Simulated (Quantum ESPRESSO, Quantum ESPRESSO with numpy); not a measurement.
Computed results, one entry a study.

```cif
data_li2o
_symmetry_space_group_name_H-M 'Fm-3m'
_symmetry_Int_Tables_number 225
_cell_length_a 4.6100
_cell_length_b 4.6100
_cell_length_c 4.6100
_cell_angle_alpha 90.000
_cell_angle_beta 90.000
_cell_angle_gamma 90.000
_cell_volume 97.97
loop_
_atom_site_label
_atom_site_type_symbol
_atom_site_symmetry_multiplicity
_atom_site_Wyckoff_symbol
_atom_site_fract_x
_atom_site_fract_y
_atom_site_fract_z
_atom_site_occupancy
Li1 Li 8 c 0.25000 0.75000 0.75000 1
O1 O 4 a 0.00000 0.00000 0.00000 1
_calc_subject 'Carriers in Li2O'
_calc_method 'DFT PBE, scalar-relativistic, plane waves, PseudoDojo norm-conserving pseudopotentials, table sr-pbe-0.4.1-standard'
_calc_program 'Quantum ESPRESSO 7.5 and Quantum ESPRESSO with numpy post-processing'
_calc_settings_of_one_run 'cutoff 84 Ry, 8×8×8 k-mesh, fixed occupations, 15 bands'
_calc_cost '4 runs, 19 s in all on 4 MPI ranks of Intel Xeon 6975P-C (Granite Rapids), shared host (the runs of this entry)'
_calc_notes 'Semilocal functionals usually give gaps that are too small, and light masses that are too light along with them. Without spin–orbit coupling the valence top is threefold; the coupling would split off one band and change the heavy-hole masses.'
_calc_gap '5.019 eV, indirect'
_calc_valence_band_maximum 'Γ'
_calc_conduction_band_minimum 'X'
_calc_electron_masses_m '0.437, 0.437, 0.844'
_calc_electron_valleys '3'
_calc_hole_masses_along_100_from_the_top_branch_down_m '1.79, 1.79, 0.929'
_calc_hole_masses_along_111_from_the_top_branch_down_m '4.29, 4.29, 0.579'
_calc_seebeck_coefficient_at_300_k_n_type_1e19_cm_minus3_x_y_z '-314, -314, -314 µV/K'
_calc_seebeck_coefficient_at_300_k_p_type_1e19_cm_minus3_x_y_z '540, 540, 540 µV/K'
```

[Launcher and loader lines and one remark on files are left out of these logs.]

[Logs are printed without paths, hosts, clocks, repeated set-up lines and the standing remarks that a program may print on its own settings, such as how far it seeks lower states.]

[Hosts, paths, dates, database ids (printed as entryN), source tags and the programs' standing remarks are cut or masked in the printed files.]
